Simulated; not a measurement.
# V_I in MgI2 (P-3m1), charge 0, part 2 of 3

Aim: the structure, spin and electronic states of V_I in MgI2 (P-3m1) with charge 0. The model is a cell of 54 host atoms with 1 I taken out.

Plane-wave PAW DFT, PBEsol and PBEsol with spin-orbit coupling; relaxation and single points of a defect supercell.

So far: The starting structure; Relaxation, PBEsol.

**3. Single point on the relaxed structure**

Level of this step: plane-wave PAW DFT, PBEsol; single point of a supercell; PAW set soft_1.

This run also reports how far each state near the gap is spread, and the spin density at the nuclei.

The input, q0_M1.semi/input.yaml:

```yaml
crystal:
  checkpoint: "../q0_M1.relax.run"
  host: checkpoint
basis:
  ecutwfc: 420
  xc_grid: 2
hamiltonian:
  xc: pbesol
  pseudopotentials: { kind: paw, paw: { folder: soft_1 }, xc_functional: pbe }
kpoints:
  mp_grid: { grid: [1, 1, 1], shift: [0.25, 0.25, 0.25] }
magnetization:
  spin_polarized: true
  initial_magnetization: 1
  spin_locking: { lock_magnetization: hard }
scf:
  occupations: { method: fixed }
  max_iter: 80
output:
  forces: true
  charged_corrections:
    epsilon: [4.46, 4.46, 3.81]
    static_epsilon: [8.67, 8.67, 4.48]
    defect_position: [0.555556, 0.444444, 0.381227]
  eigenvalues: true
  eigenstates: { localisation: true }
  populations: true
  efg: {}
  write_density: true
  write_potential: true
  volumetric_format: npy
checkpoint:
  read: "../q0_M1.relax.run"
  write: "../q0_M1.semi.run"
  compress: false
  write_wavefunctions: false
  write_every: 100000
```

Started as:

```
$ dft run input.yaml --threads 5 --pin off --max-ram 65945MiB --backend cuda --events-out ev --progress --plain --runs-dir out
```

Numbers of over 12 decimals in the logs are rounded to 6 here.

The program printed:

```text
[...]
crystal.checkpoint: the structure is that of <dir>, a `relax` run, at its step 4: its result, under pbesol at a charge of 0 e; 53 atoms read, 0 with a starting moment; crystal.structure_sha256 for this input is
I: output.efg is read without spin–orbit coupling, which moves field gradients at and beside such atoms by some per cent and up to a factor of two; PAW files take it under magnetization.noncollinear and magnetization.spin_orbit
[...]
GPU FFT provider: cuFFT
GPU libraries: cuBLAS 13.8.2, cuFFT 12.4.0, cuSOLVER 12.3.4
Crystal: 53 atoms, lattice volume = 1867.872 Å³
Basis set: ecut = 420 eV, 36557 PW (Γ), exchange–correlation on 180×180×192 points (8 copies of the dense FFT grid, shifted against one another)
Bands: 466, of which v1, the nominal top of the filled ones, is band 388 counted from 1 (387 counted from 0)
Symmetry: 1 space group operations
[...]
k-points: 1
[...]
Stability of the state it starts from, as read at its close in the collinear treatment: not read negative (Ritz values of 1 − χ₀K, real part plus size of imaginary part, from 1.0 to 1.4, by its mixing steps under no symmetry); [...]
Starting moments: Σ|m| = 1 μB on 53 of 53 sites; this step starts from the density that it was given
[...]
GPU buffer pool allocated for 777600 grid points (all kernels)
[...]
SCF iter   1: F=—  HF=-294605.653571 eV  |F-HF|=—  |Δ(HF+E_count)|=         —  Δρ=3.82e-7 (↑3.82e-7 ↓3.69e-7)  dr2=3.01e-8  dr2_m=5.88e-11  M=1.000 μB ∫|m|=1.042 μB  β_m=0.30  ethr=1.23e-11  ⟨swp⟩=4.0  Hψ=2306  notcnv=0
[...]
SCF iter   2: F=-294605.653571 eV  HF=-294605.653571 eV  |F-HF|=6.52e-9  |Δ(HF+E_count)|=   3.61e-9  Δρ=2.91e-7 (↑2.91e-7 ↓2.77e-7)  dr2=1.71e-8  dr2_m=3.52e-11  M=1.000 μB ∫|m|=1.042 μB  ethr=3.88e-12  ⟨swp⟩=9.0  Hψ=4508  notcnv=0
SCF 1 converged in 2 iterations: F = -294605.653571 eV  dr2 = 1.71e-8
[...]
SCF converged after 2 iterations
[...]
Magnetization: 1.0000 μB (388.0000 up, 387.0000 down)
Absolute magnetization: 1.0353 μB (∫|ρ↑−ρ↓|, with the PAW one-centre terms)
[...]
Per-site moments (μB) at R_I (Å): [(0.000158016, 1.199803), (0.000128732, 1.199961), (0.010830, 1.198126), [... 50 left out ...]
Free energy (F): -294605.653571 eV
[...]
Internal energy: -294605.653571 eV  (E = F + TS)
E sigma→0 (E₀):  -294605.653571 eV
Fermi energy:    6.776550 (↑ 6.776550, ↓ 4.313125) eV
[...]
--- Forces (eV/Å), atoms counted from 1 ---
  atom   1  Mg    -0.00074077     0.00004346    -0.00315932
  atom   2  I      0.00105368    -0.00030908     0.00110201
  atom   3  I      0.00198672     0.00230021    -0.00137569
  [... 5 atoms left out ...]
  atom   9  I     -0.00110399     0.00083887    -0.00139984
  [... 11 atoms left out ...]
  atom  21  I      0.00242836    -0.00458057    -0.00157709
  [... 5 atoms left out ...]
  atom  27  Mg     0.00075446    -0.00230348     0.00240992
  atom  28  I      0.00330424    -0.00077750    -0.00318263
  [... 3 atoms left out ...]
  atom  32  I     -0.00204570     0.00015593    -0.00099284
  [... 11 atoms left out ...]
  atom  44  I      0.00369074     0.00010964    -0.00036593
  atom  45  Mg    -0.00144975     0.00104798    -0.00110786
  [... 4 atoms left out ...]
  atom  50  I     -0.00188739    -0.00544729    -0.00163600
  atom  51  Mg    -0.00144764     0.00224087     0.00327313
  [... 2 atoms left out ...]
  max |Σ_I F_I| component: 3.67e-5 eV/Å
--- PAW observables at the nuclei: V_zz in 10²¹ V/m², potentials from the cell's mean, atoms counted from 1 ---
  [... 4 lines on atoms farther from the defect left out ...]
  atom   3  I  V_zz =    -5.517774   η = 0.9629   by run symmetry: allowed
            electrostatic potential = -8886.677376 V   contact ρ = 1713247.306648 e/Å³   contact ρ_s (e/Å³): all electrons +0.113151, valence +0.112364
  [... 10 lines on atoms farther from the defect left out ...]
  atom   9  I  V_zz =    -7.629978   η = 0.7766   by run symmetry: allowed
[...]
atom  21  I  V_zz =    -7.644338   η = 0.8011   by run symmetry: allowed
[...]
atom  27  Mg V_zz =    +0.646581   η = 0.0491   by run symmetry: allowed
[...]
atom  28  I  V_zz =    -4.691916   η = 0.3302   by run symmetry: allowed
[...]
atom  32  I  V_zz =    -7.720411   η = 0.7786   by run symmetry: allowed
[...]
atom  44  I  V_zz =    -7.521193   η = 0.7995   by run symmetry: allowed
[...]
atom  45  Mg V_zz =    +0.610175   η = 0.2631   by run symmetry: allowed
[...]
atom  50  I  V_zz =    -5.494805   η = 0.9811   by run symmetry: allowed
[...]
atom  51  Mg V_zz =    +0.619015   η = 0.0578   by run symmetry: allowed
[...]
--- Band table (eV) ---
[...]
--- Löwdin populations: 53 sites ---
  site symbol       q [e]    m [muB]
     0     Mg      8.6546     0.0000
     1      I     17.5569     0.0001
     2      I     17.5611     0.0127
  [... 5 atoms left out ...]
     8      I     17.5542     0.0075
  [... 11 atoms left out ...]
    20      I     17.5570     0.0104
  [... 5 atoms left out ...]
    26     Mg      8.7475     0.1346
    27      I     17.5458     0.0377
  [... 3 atoms left out ...]
    31      I     17.5547     0.0081
  [... 11 atoms left out ...]
    43      I     17.5568     0.0104
    44     Mg      8.7724     0.1614
  [... 4 atoms left out ...]
    49      I     17.5611     0.0133
    50     Mg      8.7551     0.1443
  [... 2 atoms left out ...]
  spilling = 0.005679 (of n_electrons = 775.000000)
```

Elapsed: 12 s, on 1 × NVIDIA H100 80GB HBM3 with 5 threads of AMD EPYC 7R13 (Zen 3), shared host; peak memory 2.3 GiB.

States next to the filling edge at the first k-point, on the run's own zero (eigenstates.tsv). The participation number counts the atoms that a state is spread over, of 53; bands count from 0.

| spin | band | energy (eV) | occupation | participation | largest share on | share |
| --- | --- | --- | --- | --- | --- | --- |
| down | 381 | 4.147 | 1.00 | 34.4 | I37 | 0.04 |
| down | 382 | 4.198 | 1.00 | 35.6 | I29 | 0.05 |
| down | 383 | 4.221 | 1.00 | 34.2 | I40 | 0.05 |
| down | 384 | 4.244 | 1.00 | 34.9 | I31 | 0.05 |
| down | 385 | 4.271 | 1.00 | 30.5 | I40 | 0.06 |
| down | 386 | 4.313 | 1.00 | 36.8 | I37 | 0.04 |
| down | 387 | 7.640 | 0.00 | 8.8 | Mg45 | 0.20 |
| down | 388 | 8.205 | 0.00 | 36.2 | Mg27 | 0.09 |
| down | 389 | 8.258 | 0.00 | 28.3 | Mg30 | 0.07 |
| down | 390 | 8.282 | 0.00 | 37.0 | Mg51 | 0.07 |
| down | 391 | 8.367 | 0.00 | 25.0 | Mg10 | 0.10 |
| up | 382 | 4.194 | 1.00 | 35.5 | I29 | 0.05 |
| up | 383 | 4.217 | 1.00 | 34.0 | I40 | 0.06 |
| up | 384 | 4.241 | 1.00 | 34.7 | I31 | 0.05 |
| up | 385 | 4.268 | 1.00 | 30.4 | I40 | 0.06 |
| up | 386 | 4.311 | 1.00 | 35.9 | I37 | 0.04 |
| up | 387 | 6.777 | 1.00 | 7.0 | Mg45 | 0.22 |
| up | 388 | 8.039 | 0.00 | 11.4 | Mg27 | 0.19 |
| up | 389 | 8.235 | 0.00 | 35.7 | Mg36 | 0.06 |
| up | 390 | 8.254 | 0.00 | 29.1 | Mg1 | 0.07 |
| up | 391 | 8.320 | 0.00 | 31.2 | Mg45 | 0.08 |
| up | 392 | 8.342 | 0.00 | 29.1 | Mg10 | 0.08 |

Under PBEsol at one point at (¼, ¼, ¼), the highest filled state is spin up, spread over 7 of 53 atoms, and the lowest empty one, 0.86 eV above it, is spin down, spread over 9 of 53 atoms.

Valence electrons by atom (Löwdin), nearest atoms first, with the excess over far atoms of the same element, which can also hold differences between inequivalent host sites (the log counts sites from 0):

| atom | distance from the centre (Å) | electrons | excess |
| --- | --- | --- | --- |
| Mg45 | 2.83 | 8.772 | 0.118 |
| Mg51 | 2.85 | 8.755 | 0.100 |
| Mg27 | 2.87 | 8.747 | 0.093 |
| I21 | 4.06 | 17.557 | 0.001 |
| I9 | 4.06 | 17.554 | -0.002 |
| I32 | 4.06 | 17.555 | -0.001 |
| I44 | 4.07 | 17.557 | 0.001 |
| I3 | 4.07 | 17.561 | 0.005 |

The largest moments in the atoms' spheres: Mg45 0.06, Mg51 0.06, Mg27 0.05, I46 0.03, I23 0.03, I28 0.03 μB.

Contact couplings A = (2/3) μ0 ge μB gN μN ρs / (2S h), for each element's most abundant magnetic isotope:

| atom | isotope | distance from the centre (Å) | contact spin density (e/Å³) | A (MHz) |
| --- | --- | --- | --- | --- |
| I28 | 127I | 4.16 | 0.831 | 110.8 |
| I46 | 127I | 4.17 | 0.820 | 109.4 |
| I23 | 127I | 4.16 | 0.795 | 106.1 |
| Mg45 | 25Mg | 2.83 | 1.23 | -49.9 |
| I21 | 127I | 4.06 | 0.331 | 44.1 |
| I44 | 127I | 4.07 | 0.325 | 43.3 |
| I32 | 127I | 4.06 | 0.320 | 42.7 |
| Mg51 | 25Mg | 2.85 | 1.05 | -42.5 |
| I9 | 127I | 4.06 | 0.308 | 41.2 |
| Mg27 | 25Mg | 2.87 | 0.947 | -38.4 |

Spin density in the ab plane at fractional z = 0.381, through the centre, with atoms of I within 0.45 Å of it.

Ten even steps from '0' (-0.05 × 1e-2 e/Å³) to '9' (1.57 × 1e-2 e/Å³), each cell a mean:
```
00000100000000000111100000000000000
00000000000000000001100000000000000
10000000000000000011100000000000011
10000000000000000111100000000000123
10000000000000000111001100001101322
00000000000000000000111000012221110
00000000000000000001100000012210000
00000000000000000000001110000100000
00000000000000000001233321000000000
00000000000000000123566542100000000
00000000000000001346787643100000000
11000110000000123578998653100000001
11001111000001246789998753100000112
11011100110012467999998753100210111
00000000100024678899997631001200000
00000001000124566777775310001100000
00000000000123344455432100000000000
00000000000001122222110000000000000
00000000110000000000000000000000000
00000001221100000000122100000000000
00000000221000000001100000000000000
00000012100000000001000000000000000
00001222100000000011100000000000000
00001221000000000121100000000000000
```
Columns run along a (12.4 Å), rows up along b (12.4 Å). Atoms in or near the plane, at fractional coordinates: I at (0.23, 0.12), I at (0.23, 0.44), I at (0.22, 0.78), I at (0.56, 0.12), I at (0.56, 0.77), I at (0.89, 0.11), I at (0.88, 0.45), I at (0.88, 0.77).

Valence density in the ab plane at fractional z = 0.381, through the centre, with atoms of I within 0.45 Å of it. It is the smooth field of the valence electrons, not physical close to the nuclei.

Ten steps, logarithmic in the rise over the least value, from '0' (0 e/Å³) to '9' (13 e/Å³), each cell a mean:
```
00001111000000011110000000111111000
10000000011110000000011100000000111
11000011233210000011222210000012222
21000124664320000134554210001235643
21001368986310012368984210012589963
10013589974210023699963210124899852
00123577632100123687632100134787421
00112333211000123333210000123332210
00011111000000111111000000111111000
10000000011110000000000000000000111
11000001233211000000000000000012332
21000124565321000000000000001246653
20001358996320000000000000013589963
10012489984210000000000000124899842
00013467642100000000000000134676421
00112333211000000000000001123332110
00011111100000000000000000111110000
10000000111110000000111110000000111
11000011233210000012333210000012332
21000124665321001236764310001235653
21001368996320012479984210012589973
10012489974210123699863100124799853
00113467632100123576431000134676421
00112333211000122332210000123332210
```
Columns run along a (12.4 Å), rows up along b (12.4 Å). Atoms in or near the plane, at fractional coordinates: I at (0.23, 0.12), I at (0.23, 0.44), I at (0.22, 0.78), I at (0.56, 0.12), I at (0.56, 0.77), I at (0.89, 0.11), I at (0.88, 0.45), I at (0.88, 0.77).

Electrostatic potential energy in the ab plane at fractional z = 0.381, through the centre, with atoms of I within 0.45 Å of it. With pseudopotentials it is smooth inside the atoms' cores, unlike the true potential.

Ten even steps from '0' (-33 eV) to '9' (10 eV), each cell a mean:
```
99999999999999999999999999999999999
99999999999999999999999999999999999
99999999877899999999888899999998878
89999974101689999973113799999852115
89999613630699998513511799997225304
99997127614899996048505899983177227
99996101158999984011158999971011379
99998656899999987546899999986457999
99999999999999999999999999999999999
99999999999999999999999999999999999
99999999877899999999999999999998778
89999984101589999999999999999841015
99999722640589999999999999996136405
99998217713799999999999999972176238
99997201148999999999999999972011489
99998656799999999999999999986568999
99999999999999999999999999999999999
99999999999999999999999999999999999
99999999877899999998767899999998778
89999973100589999852002799999851004
89999613740599998316612899997226404
99997216613899985047316999983067227
99997201158999985001379999973011479
99998766899999998667899999987567899
```
Columns run along a (12.4 Å; values clipped at the 3rd and 97th percentile), rows up along b (12.4 Å). Atoms in or near the plane, at fractional coordinates: I at (0.23, 0.12), I at (0.23, 0.44), I at (0.22, 0.78), I at (0.56, 0.12), I at (0.56, 0.77), I at (0.89, 0.11), I at (0.88, 0.45), I at (0.88, 0.77).

(Part 2 of 3 ends here.)

[Logs are printed without paths, hosts, clocks, repeated set-up lines and the standing remarks that a program may print on its own settings, such as how far it seeks lower states.]

[Hosts, paths, dates, database ids (printed as entryN), source tags and the programs' standing remarks are cut or masked in the printed files.]

[A defect's name tells the site on which it was built; relaxed atoms can leave that site.]

[For some hosts the program warned that the k-mesh of the response run may be too coarse for force constants and the static dielectric constant; such warnings are not shown here.]
